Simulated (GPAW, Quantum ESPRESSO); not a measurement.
# Core-hole calculation of the B K edge in MgB2 (P6/mmm)

Do two independent programs agree on the B K edge of MgB2 (P6/mmm)? The same cell and functional are run with XSpectra and with GPAW.

Main program and level: Quantum ESPRESSO 7.5; core-hole supercells, plane-wave PAW PBE (first program; GPAW 26.7.0 follows as the second).

An experiment to compare with: “Measuring the Hole State Anisotropy in MgB2 by Electron Energy-Loss Spectroscopy” (2002, arxiv:cond-mat/0211295). The boron K-edge near-edge structure of individual grains in polycrystalline MgB2 was measured by electron energy-loss spectroscopy in two crystal orientations. The spectra were separated into polarised components and compared with multiple-scattering and density functional calculations to distinguish the in-plane and out-of-plane boron p hole states. It reports B K-edge features by EELS, polarised components separated from two orientations on single grains in polycrystalline bulk; the values are set beside the results at the end.

### Step 1. The structure

It takes space group P6/mmm (No. 191, hexagonal). Conventional cell: a = 3.085 Å, b = 3.085 Å, c = 3.523 Å, α = 90.00°, β = 90.00°, γ = 120.00°. Nearest to Mg lie 12 B at 2.51 Å. B has 3 B at 1.78 Å and 6 Mg at 2.51 Å nearest. Farther neighbours are not listed.

### Step 2. The field without a hole (Quantum ESPRESSO)

A plain self-consistent run shows whether there is a gap, which decides the set-up of the core-hole run.

Input file scf.in:

```
&control
   calculation='scf', prefix='x', pseudo_dir='../pp', outdir='tmp', tprnfor=.true.
/
&system
   ibrav=0, nat=3, ntyp=3, nbnd=12
   ecutwfc=58, ecutrho=430
   occupations='smearing', smearing='mv', degauss=0.015
/
&electrons
   conv_thr=3.0e-08, electron_maxstep=120
   mixing_beta=0.5
/
ATOMIC_SPECIES
Mg 1.0 Mg.pbe-spnl-kjpaw.UPF
B3 1.0 B.pbe-n-kjpaw.UPF
B 1.0 B.pbe-n-kjpaw.UPF
CELL_PARAMETERS angstrom
  3.08500000 0.00000000 0.00000000
  -1.54250000 2.67168837 0.00000000
  0.00000000 0.00000000 3.52300000
ATOMIC_POSITIONS crystal
Mg   0.00000000 0.00000000 0.00000000
B3   0.66666667 0.33333333 0.50000000
B    0.33333333 0.66666667 0.50000000
K_POINTS automatic
10 10 8 0 0 0
```

Input file Mg.pbe-spnl-kjpaw.ld1.in:

```
&input
   title='Mg', zed=12., rel=1, iswitch=3, dft='PBE',
   config='[Ne] 3s2.0 3p0 3d-1'
/
&inputp
   file_pseudopw='Mg.pbe-spnl-kjpaw.UPF', author='',
   lpaw=.true.,
   pseudotype=3,
   lloc=2,
   which_augfun='PSQ',
   rmatch_augfun_nc=.true.,
   nlcc=.true.,
   new_core_ps=.true.,
   rcore=0.5,
   tm=.true.,
   lgipaw_reconstruction=.true., use_paw_as_gipaw=.true.
/
5
2S  1  0  2.00  0.00  0.70  1.40  0.0
3S  2  0  2.00  0.00  0.70  1.40  0.0
2P  2  1  6.00  0.00  0.90  1.30  0.0
2P  2  1  0.00 -3.05  0.90  1.30  0.0
3D  3  2  0.00  1.00  1.20  1.20  0.0
```

Input file B.pbe-n-kjpaw.ld1.in:

```
&input
   title='B', zed=5., rel=1, iswitch=3, dft='PBE',
   config='[He] 2s2 2p1'
/
&inputp
   file_pseudopw='B.pbe-n-kjpaw.UPF', author='',
   lpaw=.true.,
   pseudotype=3,
   lloc=-1,
   rcloc=1.2,
   which_augfun='PSQ',
   rmatch_augfun_nc=.true.,
   nlcc=.true.,
   new_core_ps=.true.,
   rcore=0.9,
   tm=.true.,
   lgipaw_reconstruction=.true., use_paw_as_gipaw=.true.
/
4
2S  1  0  2.00  0.00  1.00  1.20  0.0
2S  1  0  0.00  3.00  1.00  1.20  0.0
2P  2  1  1.00  0.00  1.00  1.40  0.0
2P  2  1  0.00  1.50  1.00  1.40  0.0
```

The run is started by

```
$ OMP_NUM_THREADS=1 mpirun --oversubscribe --bind-to none -np 4 pw.x -nk 4 -in scf.in > scf.out
```

Log:

```text
     [... banner and references ...]
using ibrav=0 with symmetry is DISCOURAGED, use correct ibrav instead

     G-vector sticks info
     --------------------

     Using Slab Decomposition

     bravais-lattice index     =            0
     lattice parameter (alat)  =       5.8298  a.u.
     unit-cell volume          =     195.9522 (a.u.)^3
     number of atoms/cell      =            3
     number of atomic types    =            3
     number of electrons       =        16.00
     number of Kohn-Sham states=           12
     kinetic-energy cutoff     =      58.0000  Ry
     charge density cutoff     =     430.0000  Ry
     scf convergence threshold =      3.0E-08
     mixing beta               =       0.5000
     number of iterations used =            8  plain     mixing
     Exchange-correlation= SLA  PW   PBX  PBC
                           (   1   4   3   4   0   0   0)

     celldm(1)=   5.829805  celldm(2)=   0.000000  celldm(3)=   0.000000
     celldm(4)=   0.000000  celldm(5)=   0.000000  celldm(6)=   0.000000

     crystal axes: (cart. coord. in units of alat)
               a(1) = (   1.000000   0.000000   0.000000 )
               a(2) = (  -0.500000   0.866025   0.000000 )
               a(3) = (   0.000000   0.000000   1.141977 )

     reciprocal axes: (cart. coord. in units 2 pi/alat)
               b(1) = (  1.000000  0.577350 -0.000000 )
               b(2) = (  0.000000  1.154701  0.000000 )
               b(3) = (  0.000000 -0.000000  0.875674 )

     PseudoPot. #1 for Mg:     Pseudo is Projector augmented-wave + core cor, Zval = 10.0

     ../pp/B.pbe-n-kjpaw.UPF
     Pseudo is Projector augmented-wave + core cor, Zval =  3.0
     Shape of augmentation charge: PSQ
     Using radial grid of 1059 points,  4 beta functions with:
                l(1) =   0
                l(2) =   0
                l(3) =   1
                l(4) =   1
     Q(r) pseudized with 0 coefficients

     ../pp/B.pbe-n-kjpaw.UPF
     Pseudo is Projector augmented-wave + core cor, Zval =  3.0
     Shape of augmentation charge: PSQ
     Using radial grid of 1059 points,  4 beta functions with:
                l(1) =   0
                l(2) =   0
                l(3) =   1
                l(4) =   1
     Q(r) pseudized with 0 coefficients

     atomic species   valence    mass     pseudopotential
     Mg               10.00     1.00000     Mg( 1.00)
     B3                3.00     1.00000     B ( 1.00)
     B                 3.00     1.00000     B ( 1.00)

     12 Sym. Ops. (no inversion) found

   Cartesian axes

     site n.     atom                  positions (alat units)
         1        Mg     tau(   1) = (   0.0000000   0.0000000   0.0000000  )
         2        B3     tau(   2) = (   0.5000000   0.2886751   0.5709887  )
         3        B      tau(   3) = (  -0.0000000   0.5773503   0.5709887  )

     number of k points=    70  Marzari-Vanderbilt smearing, width (Ry)=  0.0150
                       cart. coord. in units 2pi/alat
        k(    1) = (   0.0000000   0.0000000   0.0000000), wk =   0.0025000
        k(    2) = (   0.0000000   0.0000000   0.1094593), wk =   0.0050000
        k(    3) = (   0.0000000   0.0000000   0.2189185), wk =   0.0050000
        k(    4) = (   0.0000000   0.0000000   0.3283778), wk =   0.0050000
        k(    5) = (   0.0000000   0.0000000  -0.4378371), wk =   0.0025000
[...]
k(   68) = (   0.3000000   0.5196152   0.2189185), wk =   0.0300000
        k(   69) = (   0.3000000   0.5196152   0.3283778), wk =   0.0300000
        k(   70) = (   0.3000000   0.5196152  -0.4378371), wk =   0.0150000

     Dense  grid:    29509 G-vectors     FFT dimensions: (  40,  40,  45)

     Smooth grid:    11775 G-vectors     FFT dimensions: (  30,  30,  36)

     Initial potential from superposition of free atoms

     starting charge      15.9985, renormalised to      16.0000
[...]
ethr =  3.31E-07,  avg # of iterations =  2.3

     total energy              =    -164.34293316 Ry
     estimated scf accuracy    <       0.00002742 Ry

     iteration #  6     ecut=    58.00 Ry     beta= 0.50
     Davidson diagonalization with overlap
     ethr =  1.71E-07,  avg # of iterations =  2.0

     total energy              =    -164.34293774 Ry
     estimated scf accuracy    <       0.00000021 Ry

     iteration #  7     ecut=    58.00 Ry     beta= 0.50
     Davidson diagonalization with overlap
     ethr =  1.32E-09,  avg # of iterations =  4.0

     total energy              =    -164.34293779 Ry
     estimated scf accuracy    <       0.00000010 Ry

     iteration #  8     ecut=    58.00 Ry     beta= 0.50
     Davidson diagonalization with overlap
     ethr =  6.55E-10,  avg # of iterations =  2.0

     End of self-consistent calculation

          k = 0.0000 0.0000 0.0000 (  1463 PWs)   bands (ev):

   -66.1842 -32.9211 -32.9211 -32.9079  -3.4137   6.0671   9.3621   9.3621
    10.6560  15.3127  15.3127  17.0720

          k = 0.0000 0.0000 0.1095 (  1456 PWs)   bands (ev):

   -66.1841 -32.9211 -32.9211 -32.9089  -3.2793   5.1008   9.4132   9.4132
    11.9383  15.3576  15.3576  17.0517

          k = 0.0000 0.0000 0.2189 (  1456 PWs)   bands (ev):

   -66.1840 -32.9209 -32.9209 -32.9116  -2.9030   3.4856   9.5417   9.5417
    14.4906  15.4715  15.4715  17.0027

          k = 0.0000 0.0000 0.3284 (  1450 PWs)   bands (ev):

   -66.1839 -32.9207 -32.9207 -32.9142  -2.4044   2.1443   9.6780   9.6780
    15.5943  15.5943  16.9533  17.2952

          k = 0.0000 0.0000-0.4378 (  1468 PWs)   bands (ev):

   -66.1839 -32.9207 -32.9207 -32.9154  -2.1282   1.5779   9.7369   9.7369
    15.6483  15.6483  16.9328  18.8382

          k = 0.0000 0.1155 0.0000 (  1451 PWs)   bands (ev):

[...]
k = 0.0000 0.1155-0.4378 (  1456 PWs)   bands (ev):

[...]
k = 0.0000 0.2309-0.4378 (  1464 PWs)   bands (ev):

[...]
k = 0.0000 0.3464-0.4378 (  1458 PWs)   bands (ev):

[...]
k = 0.0000 0.4619-0.4378 (  1468 PWs)   bands (ev):

[...]
k = 0.0000-0.5774 0.0000 (  1472 PWs)   bands (ev):

[...]
k = 0.0000-0.5774 0.1095 (  1462 PWs)   bands (ev):

[...]
k = 0.0000-0.5774 0.2189 (  1456 PWs)   bands (ev):

[...]
k = 0.0000-0.5774 0.3284 (  1462 PWs)   bands (ev):

[...]
k = 0.0000-0.5774-0.4378 (  1476 PWs)   bands (ev):

[...]
k = 0.2000 0.4619-0.4378 (  1472 PWs)   bands (ev):

[...]
k = 0.2000 0.5774-0.4378 (  1470 PWs)   bands (ev):

[...]
k = 0.3000 0.5196 0.1095 (  1467 PWs)   bands (ev):

[...]
k = 0.3000 0.5196 0.2189 (  1467 PWs)   bands (ev):

   -66.1804 -32.9514 -32.9440 -32.9048   1.4004   2.6588   3.7737   7.8770
     9.2177  14.3801  17.9901  18.4858

          k = 0.3000 0.5196 0.3284 (  1463 PWs)   bands (ev):

   -66.1803 -32.9511 -32.9437 -32.9071   1.7573   2.9869   4.0198   6.7364
     8.1098  13.2090  19.5247  19.8668

          k = 0.3000 0.5196-0.4378 (  1474 PWs)   bands (ev):

   -66.1803 -32.9510 -32.9437 -32.9081   1.9385   3.1510   4.1323   6.2812
     7.6759  12.7849  19.7595  20.2561

     the Fermi energy is     9.0461 ev

!    total energy              =    -164.34293781 Ry
     total all-electron energy =      -500.091901 Ry
     estimated scf accuracy    <          1.8E-09 Ry
     smearing contrib. (-TS)   =      -0.00025551 Ry
     internal energy E=F+TS    =    -164.34268231 Ry

     The total energy is F=E-TS. E is the sum of the following terms:
     one-electron contribution =     -90.09388106 Ry
     hartree contribution      =      48.53526551 Ry
     xc contribution           =     -23.53949325 Ry
     ewald contribution        =     -73.85592402 Ry
     one-center paw contrib.   =     -25.38864947 Ry

     convergence has been achieved in   8 iterations

     Forces acting on atoms (cartesian axes, Ry/au):

     atom    1 type  1   force =    -0.00000000   -0.00000000    0.00000000
     atom    2 type  2   force =     0.00000000    0.00000000    0.00000000
     atom    3 type  3   force =    -0.00000000   -0.00000000    0.00000000

     Total force =     0.000000     Total SCF correction =     0.000000

     XML data file, charge density, pseudopotentials, collected wavefunctions

=------------------------------------------------------------------------------=
   JOB DONE.
=------------------------------------------------------------------------------=
```

The job ended after 5.8 s (4 MPI ranks of Arm Neoverse V1, shared host; peak memory 0.07 GiB).

Absorbing atoms carry a label of their own (element plus a letter or digit), as the spectrum program needs them as separate species.

The mesh shows no gap, so the system is treated as a metal and the core electron is put at the Fermi level (neutral cell).

### Step 3. Spectrum without a core hole, B atom 2 (Quantum ESPRESSO)

Without a hole the spectrum is the empty density of states of the right symmetry on the absorber, weighted by matrix elements. It needs only the small cell and serves as the baseline.

The absorber has 3 B at 1.78 Å (trigonal planar, site symmetry -6m2).

Input file xspectra.in:

```
&input_xspectra
   calculation='xanes_dipole', edge='K'
   prefix='x', outdir='tmp', xiabs=2, xe0=9.0461
   xonly_plot=.false., x_save_file='xanes.sav'
   xniter=3000, xcheck_conv=20, xerror=0.005
   xcoordcrys=.false., xepsilon(1)=1, xepsilon(2)=0, xepsilon(3)=0
/
&plot
   xnepoint=413, xemin=-10, xemax=45, terminator=.true., cut_occ_states=.true.
   xgamma=0.4
/
&pseudos
   filecore='../B.wfc'
/
&cut_occ
   cut_desmooth=0.1, cut_stepl=0.05, cut_stepu=0.05, cut_ierror=1e-5
/
11 11 8 0 0 0
```

The run is started by

```
$ OMP_NUM_THREADS=1 mpirun --oversubscribe --bind-to none -np 4 xspectra.x -nk 4 -in xspectra.in > xspectra.out
```

Log:

```text
     [... banner and references ...]
Reading input_file

     calculation: xanes_dipole

     xepsilon  [cartesian coordinates]:   1.000000   0.000000   0.000000

     xonly_plot: FALSE
        => complete calculation: Lanczos + spectrum plot

     filecore (core-wavefunction file): ../B.wfc

     main plot parameters:
        cut_occ_states: TRUE
        gamma_mode:  constant
        -> using xgamma [eV]:  0.40
        xemin [eV]: -10.00
        xemax [eV]:  45.00
        xnepoint:  413
        xe0 [eV]:   9.046100 (energy zero read in input file)

[...]
Results of STEP 1 successfully written in x_save_file
     x_save_file name:
     ->  xanes.sav
     x_save_file version:  2

     ... End STEP 1 ...

     ... Begin STEP 2 ...

     The spectrum is calculated using the following parameters:
        xe0 [eV]:    9.0461
        the occupied states are elimintate from the spectrum
        xemin [eV]: -10.00
        xemax [eV]:  45.00
        xnepoint:  413
        constant broadening parameter [eV]:    0.400
        Core level energy [eV]:  -188.0
         (from electron binding energy of neutral atoms in X-ray data booklet)

     Cross-section successfully written in xanes.dat

     ... End STEP 2 ...

                                END JOB XSpectra
```

Elapsed: 96 s, on 4 MPI ranks; peak memory 0.11 GiB; 6.3 min of CPU time.

The B K spectrum, B atom 2, no core hole (energy from the energy zero of the input (xe0, at the border of filled and empty states); intensity scaled to a mean of 1 over the first 20 eV; the points at xe0, where the cut of filled states can leave a spike, are interpolated; polarised curves are means over the symmetry-equivalent atoms):

| E (eV) | isotropic | ε ⊥ c | ε ∥ c |
| --- | --- | --- | --- |
| -2.0 | 0.03 | 0.03 | 0.05 |
| -1.0 | 0.07 | 0.05 | 0.10 |
| 0.0 | 0.30 | 0.23 | 0.45 |
| 1.0 | 0.30 | 0.13 | 0.65 |
| 2.0 | 0.36 | 0.09 | 0.89 |
| 3.0 | 0.39 | 0.11 | 0.94 |
| 4.0 | 0.39 | 0.17 | 0.84 |
| 5.0 | 0.50 | 0.31 | 0.86 |
| 6.0 | 0.80 | 0.73 | 0.95 |
| 7.0 | 0.99 | 0.92 | 1.11 |
| 8.0 | 1.01 | 0.94 | 1.15 |
| 9.0 | 1.02 | 0.93 | 1.20 |
| 10.0 | 1.00 | 0.89 | 1.23 |
| 11.0 | 1.23 | 1.13 | 1.44 |
| 12.0 | 1.08 | 0.95 | 1.35 |
| 13.0 | 1.43 | 1.39 | 1.49 |
| 14.0 | 1.19 | 1.31 | 0.97 |
| 15.0 | 1.42 | 1.80 | 0.67 |
| 16.0 | 1.63 | 1.86 | 1.17 |
| 17.0 | 1.92 | 2.48 | 0.79 |
| 18.0 | 1.81 | 2.38 | 0.68 |
| 19.0 | 1.07 | 1.30 | 0.59 |
| 20.0 | 0.78 | 0.74 | 0.86 |
| 21.0 | 0.96 | 0.79 | 1.30 |
| 22.0 | 1.13 | 0.85 | 1.69 |
| 23.0 | 1.09 | 0.83 | 1.62 |
| 24.0 | 0.91 | 0.74 | 1.23 |
| 25.0 | 0.60 | 0.62 | 0.55 |
| 26.0 | 0.45 | 0.50 | 0.35 |
| 27.0 | 0.45 | 0.49 | 0.38 |
| 28.0 | 0.52 | 0.54 | 0.49 |
| 29.0 | 0.65 | 0.74 | 0.49 |
| 30.0 | 0.79 | 0.92 | 0.53 |
| 31.0 | 0.77 | 0.89 | 0.53 |
| 32.0 | 0.57 | 0.60 | 0.52 |

Main maxima below 24 eV (height): 0.4 eV (0.42), 8.6 eV (1.06), 10.8 eV (1.25), 13.2 eV (1.46), 16.7 eV (2.04), 17.8 eV (1.88) and 22.2 eV (1.15). A K edge sees empty p states on the absorber.

### Step 4. Another broadening

The final state's lifetime shortens with energy, so measured features broaden above the edge; the saved Lanczos coefficients are redrawn with a width that grows.

Input file xspectra_plot.in:

```
&input_xspectra
   calculation='xanes_dipole', edge='K'
   prefix='x', outdir='tmp', xiabs=2, xe0=9.0461
   xonly_plot=.true., x_save_file='xanes.sav'
   xniter=3000, xcheck_conv=20, xerror=0.005
   xcoordcrys=.false., xepsilon(1)=1, xepsilon(2)=0, xepsilon(3)=0
/
&plot
   xnepoint=413, xemin=-10, xemax=45, terminator=.true., cut_occ_states=.true.
   gamma_mode='variable', gamma_energy(1)=4, gamma_energy(2)=25, gamma_value(1)=0.3, gamma_value(2)=2.5
/
&pseudos
   filecore='../B.wfc'
/
&cut_occ
   cut_desmooth=0.1, cut_stepl=0.05, cut_stepu=0.05, cut_ierror=1e-5
/
11 11 8 0 0 0
```

The run is started by

```
$ OMP_NUM_THREADS=1 xspectra.x -in xspectra_plot.in > xspectra_plot.out
```

Log:

```text
     [... banner and references ...]
Reading input_file
     -------------------------------------------------------------------------

     calculation: xanes_dipole

     xonly_plot: TRUE
        => only the spectrum plot

     main plot parameters:
        cut_occ_states: TRUE
        gamma_mode:  variable
        -> first, constant up to point ( 4.00, 0.30) [eV]
        -> then, linear up to point (25.00, 2.50) [eV]
        -> finally, constant up to xemax
        xemin [eV]: -10.00
        xemax [eV]:  45.00
        xnepoint:  413
[...]
xemin [eV]: -10.00
        xemax [eV]:  45.00
        xnepoint:  413
        energy-dependent broadening parameter:
         -> first, constant up to point ( 4.00, 0.30) [eV]
         -> then, linear up to point (25.00, 2.50) [eV]
         -> finally, constant up to xemax
        Core level energy [eV]:  -188.0
         (from electron binding energy of neutral atoms in X-ray data booklet)

     Cross-section successfully written in xanes.dat

     -------------------------------------------------------------------------
                                END JOB XSpectra
     -------------------------------------------------------------------------
[key lines of the parts left out:]
Fermi level [eV]:   9.3621
```

The job ended after 18 s (1 MPI rank; peak memory 0.1 GiB).

With a Lorentzian half width 0.3 eV up to 4 eV, rising linearly to 2.5 eV at 25 eV, the maxima are 0.4 eV (0.51), 2.0 eV (0.41), 3.2 eV (0.44) and 16.7 eV (1.56).

### Step 5. Reference energy of the supercell (Quantum ESPRESSO)

The photon energy needs a difference of total energies, so the cell and mesh of the coming hole run are first run without a hole.

Input file scf.in:

```
&control
   calculation='scf', prefix='x', pseudo_dir='../pp', outdir='tmp', tprnfor=.true.
/
&system
   ibrav=0, nat=27, ntyp=2, nbnd=89
   ecutwfc=58, ecutrho=430
   occupations='smearing', smearing='mv', degauss=0.015
/
&electrons
   conv_thr=2.7e-07, electron_maxstep=120
   mixing_beta=0.5
/
ATOMIC_SPECIES
Mg 1.0 Mg.pbe-spnl-kjpaw.UPF
B 1.0 B.pbe-n-kjpaw.UPF
CELL_PARAMETERS angstrom
  -4.62750000 2.67168837 -3.52300000
  -4.62750000 -2.67168837 3.52300000
  0.00000000 5.34337674 3.52300000
ATOMIC_POSITIONS crystal
Mg   0.00000000 0.00000000 0.00000000
Mg   0.33333333 0.33333333 0.00000000
Mg   0.33333333 0.00000000 0.33333333
Mg   0.66666667 0.66666667 0.00000000
Mg   0.00000000 0.66666667 0.33333333
Mg   0.66666667 0.33333333 0.33333333
Mg   0.00000000 0.33333333 0.66666667
Mg   0.66666667 0.00000000 0.66666667
Mg   0.33333333 0.66666667 0.66666667
B    0.72222222 0.94444444 0.27777778
B    0.05555556 0.27777778 0.27777778
B    0.05555556 0.94444444 0.61111111
B    0.38888889 0.61111111 0.27777778
B    0.72222222 0.61111111 0.61111111
B    0.38888889 0.27777778 0.61111111
B    0.72222222 0.27777778 0.94444444
B    0.38888889 0.94444444 0.94444444
B    0.05555556 0.61111111 0.94444444
B    0.94444444 0.05555556 0.38888889
B    0.27777778 0.38888889 0.38888889
B    0.27777778 0.05555556 0.72222222
B    0.61111111 0.72222222 0.38888889
B    0.94444444 0.72222222 0.72222222
B    0.61111111 0.38888889 0.72222222
B    0.94444444 0.38888889 0.05555556
B    0.61111111 0.05555556 0.05555556
B    0.27777778 0.72222222 0.05555556
K_POINTS automatic
4 4 4 0 0 0
```

The run is started by

```
$ OMP_NUM_THREADS=1 mpirun --oversubscribe --bind-to none -np 4 pw.x -nk 4 -in scf.in > scf.out
```

Log:

```text
     [... banner and references ...]
[banner, memory and clock lines left out]
Found identity + (  0.3333  0.3333  0.0000) symmetry
     This is a supercell, fractional translations are disabled
     using ibrav=0 with symmetry is DISCOURAGED, use correct ibrav instead

     G-vector sticks info

     bravais-lattice index     =            0
     lattice parameter (alat)  =      12.0947  a.u.
     unit-cell volume          =    1763.5701 (a.u.)^3
[...]
atom    1 type  1   force =    -0.00000000    0.00000000   -0.00000000
     atom    2 type  1   force =     0.00001440    0.00000000    0.00000000
     atom    3 type  1   force =     0.00000720   -0.00001247   -0.00000000
[...]
atom   26 type  2   force =     0.00000540   -0.00000312   -0.00030134
     atom   27 type  2   force =     0.00000000   -0.00008906   -0.00015490

     Total force =     0.001058     Total SCF correction =     0.000040

     XML data file, charge density, pseudopotentials, collected wavefunctions
[key lines of the parts left out:]
!    total energy              =   -1479.07914679 Ry
the Fermi energy is     8.8804 ev
convergence has been achieved in  10 iterations
```

Run time: 2.1 min. Hardware: 4 MPI ranks; peak memory 0.42 GiB.

Reference energy: -61236.773 eV with the cores included.

(Continued in part 2 of 5.)

[Banner, clock and machine lines of the logs are left out without a mark of their own.]

[Logs are printed without paths, hosts, clocks, repeated set-up lines and the standing remarks that a program may print on its own settings, such as how far it seeks lower states.]

[Hosts, paths, dates, database ids (printed as entryN), source tags and the programs' standing remarks are cut or masked in the printed files.]

[Lists of maxima count a maximum above −3 eV only where it reaches 4 % of the highest in the window and stands out from its surroundings by 2 % of it (1.5 % where it reaches 55 %); shoulders and weaker maxima are passed over, and of the rest the first, up to two pre-edge ones and the few strongest are named.]
